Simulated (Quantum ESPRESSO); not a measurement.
# RbCl (Fm-3m): phonons by level of theory, part 4 of 4

Wanted: the same phonon run on RbCl (Fm-3m) at several levels.

Quantum ESPRESSO 7.5; DFT LDA, scalar-relativistic, plane waves, PseudoDojo norm-conserving pseudopotentials.

So far. Step 11 (Zone-centre analysis, PBE, PseudoDojo NC): With PBE and PseudoDojo NC the highest optical mode lies at 102 cm⁻¹, -22.9 % from the first level, in a cell 15.8 % larger. Step 13 (Modes along a direction of q (0 0 1)): The field moves one mode, from 102 to 161 cm⁻¹; the others stay.

The database entry behind the starting cell differs from later determinations by our own check (about 0.5 % short), so it need not match the best structure at ambient conditions.

### Step 16. Zone-centre response, PBEsol, PseudoDojo NC

Level of this step: DFT PBEsol, scalar-relativistic, plane waves, PseudoDojo norm-conserving pseudopotentials (Quantum ESPRESSO).

It starts from a fresh copy of the ground state of step 15.

File ph.in:

```
phonons
&inputph
   prefix = 'x'
   outdir = './tmp'
   fildyn = 'g.dyn'
   tr2_ph = 1.0d-18
   epsil = .true.
/
0.000000000000 0.000000000000 0.000000000000
```

Launch:

```sh
$ OMP_NUM_THREADS=1 mpirun -n 4 ph.x -nk 4 -in ph.in > ph.out
```

Output:

```text
[banners, grids, parts of the stress and lines that vanish by symmetry left out]
[banner, memory and clock lines left out]
Program PHONON v.7.5

[...]
Exchange-correlation= PBESOL
                           (   1   4  10   8   0   0   0)
[...]
kinetic-energy cut-off    =      58.0000  Ry
     charge density cut-off    =     232.0000  Ry
     convergence threshold     =      1.0E-18
[...]
Exchange-correlation= PBESOL
                           (   1   4  10   8   0   0   0)
[...]
q = (   0.0000000   0.0000000   0.0000000 )
     49 Sym.Ops. (with q -> -q+G )
     G cutoff =  449.2476  (  27989 G-vectors)     FFT grid: ( 45, 45, 45)
     number of k points=    16
[...]
Mode symmetry, O_h (m-3m)  point group:
[...]
Dielectric constant
[...]
End of electric fields calculation
          Dielectric constant in cartesian axis
          (       2.392639394      -0.000000000       0.000000000 )
[...]
Ey  (        0.00000        1.16581        0.00000 )
      Ez  (        0.00000        0.00000        1.16581 )
           atom    2  Cl    Mean Z*:       -1.16632
      Ex  (       -1.16632       -0.00000       -0.00000 )
      Ey  (       -0.00000       -1.16632       -0.00000 )
      Ez  (       -0.00000       -0.00000       -1.16632 )
          Effective charges Sum: Mean:       -0.00051
[...]
Effective charges (d Force / dE) in cartesian axis with asr applied:
           atom    1  Rb    Mean Z*:        1.16607
[...]
atom    2  Cl    Mean Z*:       -1.16607
[...]
q = (    0.000000000   0.000000000   0.000000000 )
[...]
freq (    1) =      -0.173689 [THz] =      -5.793631 [cm-1]
     freq (    2) =      -0.173689 [THz] =      -5.793631 [cm-1]
     freq (    3) =      -0.173689 [THz] =      -5.793631 [cm-1]
     freq (    4) =       3.385835 [THz] =     112.939283 [cm-1]
     freq (    5) =       3.385835 [THz] =     112.939283 [cm-1]
     freq (    6) =       3.385835 [THz] =     112.939283 [cm-1]
[...]
Mode symmetry, O_h (m-3m)  point group:
     freq (   1-   3) =         -5.8  [cm-1]   --> T_1u G_15  G_4- I
     freq (   4-   6) =        112.9  [cm-1]   --> T_1u G_15  G_4- I
```

It took 71 s on 4 MPI ranks of Intel Xeon at 2.70GHz, shared host.

Numbers from this step:

```
miss of the charge sum rule                                       : 5.10e-4 e
largest acoustic frequency at the zone centre before the sum rule : -5.79 cm⁻¹
highest optical zone-centre mode (no LO-TO term)                  : 112.9 cm⁻¹
lowest optical zone-centre mode                                   : 112.9 cm⁻¹
mean high-frequency dielectric constant                           : 2.393
largest Born charge in size (third of the trace)                  : 1.166 e
```

Born charge (rows field, columns displacement), before the sum rule (e), principal values of the symmetric part by kind of site:

| atom | atoms with these values | low | middle | high | mean |
| --- | --- | --- | --- | --- | --- |
| Rb1 | 1 | 1.17 | 1.17 | 1.17 | 1.17 |
| Cl2 | 1 | -1.17 | -1.17 | -1.17 | -1.17 |

In full for Rb1:

```
1.17 0.00 0.00
0.00 1.17 0.00
0.00 0.00 1.17
```

The acoustic modes at Γ come out as far as 5.8 cm⁻¹ from zero, where they should vanish, a small numerical error; the Born charges miss their sum rule by 5.1e-4 e, which is good.

### Step 17. Zone-centre analysis, PBEsol, PseudoDojo NC

File dynmat.in:

```
&input
   fildyn = 'g.dyn'
   asr = 'simple'
   fileig = 'dynmat.eig'
   lperm = .true.
/
```

Launch:

```sh
$ dynmat.x -in dynmat.in > dynmat.out
```

Output:

```text
[banners, grids, parts of the stress and lines that vanish by symmetry left out]
[banner, memory and clock lines left out]
Program DYNMAT v.7.5

     Reading Dynamical Matrix from file g.dyn
     ...Force constants read
     ...epsilon and Z* read
     A direction for q was not specified:TO-LO splitting will be absent

     Polarizability (A^3 units)
     multiply by 0.682961 for Clausius-Mossotti correction
         7.761641   -0.000000    0.000000
        -0.000000    7.761641    0.000000
[...]
IR activities are in (D/A)^2/amu units

# mode   [cm-1]    [THz]      IR
    1     -0.00   -0.0000    0.0000
    2     -0.00   -0.0000    0.0000
    3      0.00    0.0000    0.0000
    4    113.02    3.3882    1.2519
    5    113.02    3.3882    1.2519
    6    113.02    3.3882    1.2519

Electronic dielectric permittivity tensor (relative, adimensional)
[...]
... with zone-center polar mode contributions
[...]
-0.000000    5.377441   -0.000000
        -0.000000   -0.000000    5.377441
```

The job ended after 0.71 s (1 thread).

This step gave:

```
highest optical zone-centre mode (no LO-TO term) : 113.0 cm⁻¹
lowest optical zone-centre mode                  : 113.0 cm⁻¹
mean static dielectric constant                  : 5.377
```

Unit eigenvectors of the mass-weighted matrix after the sum rule; no LO-TO term. Modes at Γ, with each element's share of the kinetic energy:

| mode | frequency (cm⁻¹) | symmetry | Rb % | Cl % |
| --- | --- | --- | --- | --- |
| 1 | 0.0 | acoustic | 71 | 29 |
| 2 | 0.0 | acoustic | 71 | 29 |
| 3 | 0.0 | acoustic | 71 | 29 |
| 4 | 113.0 | T1u | 29 | 71 |
| 5 | 113.0 | T1u | 29 | 71 |
| 6 | 113.0 | T1u | 29 | 71 |

With PBEsol and PseudoDojo NC the highest optical mode lies at 113 cm⁻¹, -14.3 % from the first level, in a cell 8.0 % larger.

### Step 18. A frozen mode, PBEsol, PseudoDojo NC

The atoms are moved along one mode, by 0.015 Å at most in any Cartesian component, and the restoring forces give its frequency without the response code: a check of the response kernel of this functional.

File frozen.in:

```
&control
   calculation = 'scf'
   prefix = 'x'
   outdir = './tmp'
   pseudo_dir = './pseudo'
   tprnfor = .true.
/
&system
   ibrav = 0
   nat = 2
   ntyp = 2
   ecutwfc = 58.0
   occupations = 'fixed'
   nbnd = 10
/
&electrons
   conv_thr = 1.0d-11
   mixing_beta = 0.7
   electron_maxstep = 100
/
ATOMIC_SPECIES
 Rb     85.4678  Rb.upf
 Cl     35.4500  Cl.upf
CELL_PARAMETERS angstrom
     0.000000000    3.271635455    3.271635455
     3.271635455    0.000000000    3.271635455
     3.271635455    3.271635455    0.000000000
ATOMIC_POSITIONS crystal
 Rb     0.000950956  -0.000950956  -0.000950956
 Cl     0.497707569   0.502292431   0.502292431
K_POINTS automatic
 6 6 6 0 0 0
```

Launch:

```sh
$ OMP_NUM_THREADS=1 mpirun -n 4 pw.x -nk 4 -in frozen.in > frozen.out
```

Output:

```text
[banners, grids, parts of the stress and lines that vanish by symmetry left out]
[banner, memory and clock lines left out]
Program PWSCF v.7.5

[...]
kinetic-energy cutoff     =      58.0000  Ry
     charge density cutoff     =     232.0000  Ry
     scf convergence threshold =      1.0E-11
[...]
Exchange-correlation= PBESOL
                           (   1   4  10   8   0   0   0)
[...]
8 Sym. Ops. (no inversion) found
[...]
number of k points=    30
[...]
End of self-consistent calculation
[...]
highest occupied, lowest unoccupied level (ev):     1.0917    5.9884
!    total energy              =     -87.09083501 Ry
[...]
convergence has been achieved in  10 iterations
[...]
atom    1 type  1   force =     0.00097264    0.00000000   -0.00000000
     atom    2 type  2   force =    -0.00097264   -0.00000000    0.00000000
     Total force =     0.001376     Total SCF correction =     0.000000

     XML data file, charge density, pseudopotentials, collected wavefunctions
```

Wall time 8.8 s (4 MPI ranks).

Numbers from this step:

```
frequency from the forces      : 113.1 cm⁻¹
frequency from linear response : 113 cm⁻¹
```

The forces give 113.1 cm⁻¹ against 113.0 cm⁻¹ from linear response after the sum rule.

### Step 19. The LO-TO splitting (0 0 1)

File dynmat.in:

```
&input
   fildyn = 'g.dyn'
   asr = 'simple'
   fileig = 'dynmat.eig'
   q(1) = 0.0
   q(2) = 0.0
   q(3) = 1.0
/
```

Launch:

```sh
$ dynmat.x -in dynmat.in > dynmat.out
```

Output:

```text
[banner, memory and clock lines left out]
Program DYNMAT v.7.5

     Reading Dynamical Matrix from file g.dyn
     ...Force constants read
     ...epsilon and Z* read

     Polarizability (A^3 units)
     multiply by 0.682961 for Clausius-Mossotti correction
         7.761641   -0.000000    0.000000
        -0.000000    7.761641    0.000000
         0.000000    0.000000    7.761641

     IR activities are in (D/A)^2/amu units

# mode   [cm-1]    [THz]      IR
    1     -0.00   -0.0000    0.0000
    2     -0.00   -0.0000    0.0000
    3      0.00    0.0000    0.0000
    4    113.02    3.3882    1.2519
    5    113.02    3.3882    1.2519
    6    169.43    5.0795    1.2519
```

Run time: 0.66 s. Hardware: 1 thread.

Numbers from this step:

| Property | Result |
| --- | --- |
| highest mode moved by the LO-TO term | 169.4 cm⁻¹ |

Zone-centre frequencies as printed; negative means imaginary. Modes:

```
mode  frequency (cm⁻¹)
   1                 0
   2                 0
   3                 0
   4               113
   5               113
   6             169.4
```

The field moves one mode, from 113 to 169 cm⁻¹; the others stay.

### Step 20. The ladder

Simple sum rule. Levels:

```
functional                  potentials  ecutwfc (Ry)  k mesh  volume (Å³/atom)  pressure (GPa)  gap (eV)  optical mode 1 (cm⁻¹)  optical mode 2 (cm⁻¹)  optical mode 3 (cm⁻¹)  mean ε∞  CPU time (s)
       LDA  PseudoDojo norm-conserving            56   6x6x6             32.43           -0.03     4.848                  131.9                  131.9                  131.9    2.521         334.9
       PBE  PseudoDojo norm-conserving            58   6x6x6             37.54           -0.01     4.838                  101.8                  101.8                  101.8    2.282         300.6
    PBEsol  PseudoDojo norm-conserving            58   6x6x6             35.02           -0.01     4.897                    113                    113                    113    2.393         302.5
```

### Step 21. Outcome

```yaml
space_group_after_relaxation: Fm-3m
volume_per_atom: 32.4 Å³
gap_on_the_k_mesh: 4.85 eV
highest_optical_zone_centre_mode_no_lo_to_term: 131.9 cm⁻¹
highest_mode_moved_by_the_lo_to_term: 183.1 cm⁻¹
mean_high_frequency_dielectric_constant: 2.52
largest_born_charge_in_size_third_of_the_trace: 1.16 e
mean_static_dielectric_constant: 4.86
imaginary_optical_modes_at_the_zone_centre_first_level_no_q_mesh_in_this_session: none
highest_listed_optical_mode_lda_with_pseudodojo_nc: 131.9 cm⁻¹
highest_listed_optical_mode_pbe_with_pseudodojo_nc: 101.8 cm⁻¹
highest_listed_optical_mode_pbesol_with_pseudodojo_nc: 113.0 cm⁻¹
```

What this shows: Counted from their means, the levels span 14.6 % in volume and 26.1 % in the highest listed mode. Levels with a larger cell give a softer mode. ε∞ runs from 2.282 to 2.521 over the levels. At the LDA level the optical modes of RbCl (Fm-3m) at the zone centre (no LO-TO term) lie at 132 cm⁻¹. Along the directions run, the highest mode that the macroscopic field moves lies at 183 cm⁻¹. Lattice motion raises the mean dielectric constant from 2.521 to 4.856. The Born charge of Cl is -1.159 e against a formal charge of -1, somewhat above it. The Lyddane-Sachs-Teller relation holds: (ωLO/ωTO)² is 1.93 and ε₀/ε∞ is 1.93. These are harmonic frequencies at zero temperature: anharmonic shifts and linewidths and thermal expansion are left out.

[Host names and launcher messages were left out of these logs when they were recorded.]

[Logs are printed without paths, hosts, clocks, repeated set-up lines and the standing remarks that a program may print on its own settings, such as how far it seeks lower states.]

[Hosts, paths, dates, database ids (printed as entryN), source tags and the programs' standing remarks are cut or masked in the printed files.]
